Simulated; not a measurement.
The crystal is TlBr (Pm-3m).

```cif
data_structure
_symmetry_space_group_name_H-M 'P 1'
_symmetry_Int_Tables_number 1
_cell_length_a 3.9800
_cell_length_b 3.9800
_cell_length_c 3.9800
_cell_angle_alpha 90.000
_cell_angle_beta 90.000
_cell_angle_gamma 90.000
_cell_volume 63.04
loop_
_atom_site_label
_atom_site_type_symbol
_atom_site_fract_x
_atom_site_fract_y
_atom_site_fract_z
_atom_site_occupancy
Tl1 Tl 0.00000 0.00000 0.00000 1
Br2 Br 0.50000 0.50000 0.50000 1
```

The cell and positions come from the Crystallography Open Database and are kept as given unless a step says otherwise. Spin-orbit coupling is left out unless a run names it.

Gaps computed with an electronic-structure code without a self-energy: PBE 1.86 eV and DDH-PBE0 2.73 eV. The mean ε∞ by PBE perturbation theory is 6.03.

Q: Estimate the G0W0@PBE gap with 4×4×4 mesh, 404 empty bands, screening to 200 eV, PAW set soft_1 files.

About 2.98 eV: on its mesh the run moves the gap from 1.86 eV by +1.13 eV. Among the scalar-relativistic levels given, DDH-PBE0 is nearest (−0.25 eV). One-shot corrections scale roughly with one over ε∞, here 0.17. Bands and cutoff are finite, so the gap is not at the basis limit. The miss can reach some tenths of an eV and take either sign; the mesh is an error of its own. The 4×4×4 mesh is coarse for this cell (its supercell is 16 Å along the shortest edge). The RPA ε∞ on it, from the PBE start, is 6.58; such meshes misread the long-range screening, most where the gap is narrow. Where an edge is built on 6p states of lead, bismuth or thallium, scalar-relativistic gaps usually stand too wide, by a few tenths to over one eV. The many-body steps are scalar-relativistic: spin-orbit coupling is not in them.

Measured cost of this study's runs, whether or not they are used above (TlBr, 2 atoms, cutoff 420 eV), all on 1 × NVIDIA GB200 (shared by up to 2 runs) with 24 threads of Arm Neoverse V2, shared host:

| run | level | k-mesh | empty bands | screening cutoff | frequencies | wall time |
| --- | --- | --- | --- | --- | --- | --- |
| SCF and bands | PBE | 6×6×6 | – | – | – | 2.2 s |
| G0W0 | PBE | 4×4×4 | 404 | 200 eV | contour deformation | 4.3 s |
| dielectric response | PBE | 6×6×6 | – | – | – | 4.1 s |
| SCF and bands | dielectric-dependent PBE0 | 4×4×4 | – | – | – | 5.9 s |

[Paths, hosts, dates, memory and timing lines, banners, echoed tables and standing remarks are left out of the program output.]

[Logs are printed without paths, hosts, clocks, repeated set-up lines and the standing remarks that a program may print on its own settings, such as how far it seeks lower states.]

[Runs of the session that timed out or met a known fault of the program may be left out.]

[Cells called generated may have been cut or substituted from an entry of the Crystallography Open Database or the Materials Project.]

[Hosts, paths, dates, database ids (printed as entryN), source tags and the programs' standing remarks are cut or masked in the printed files.]
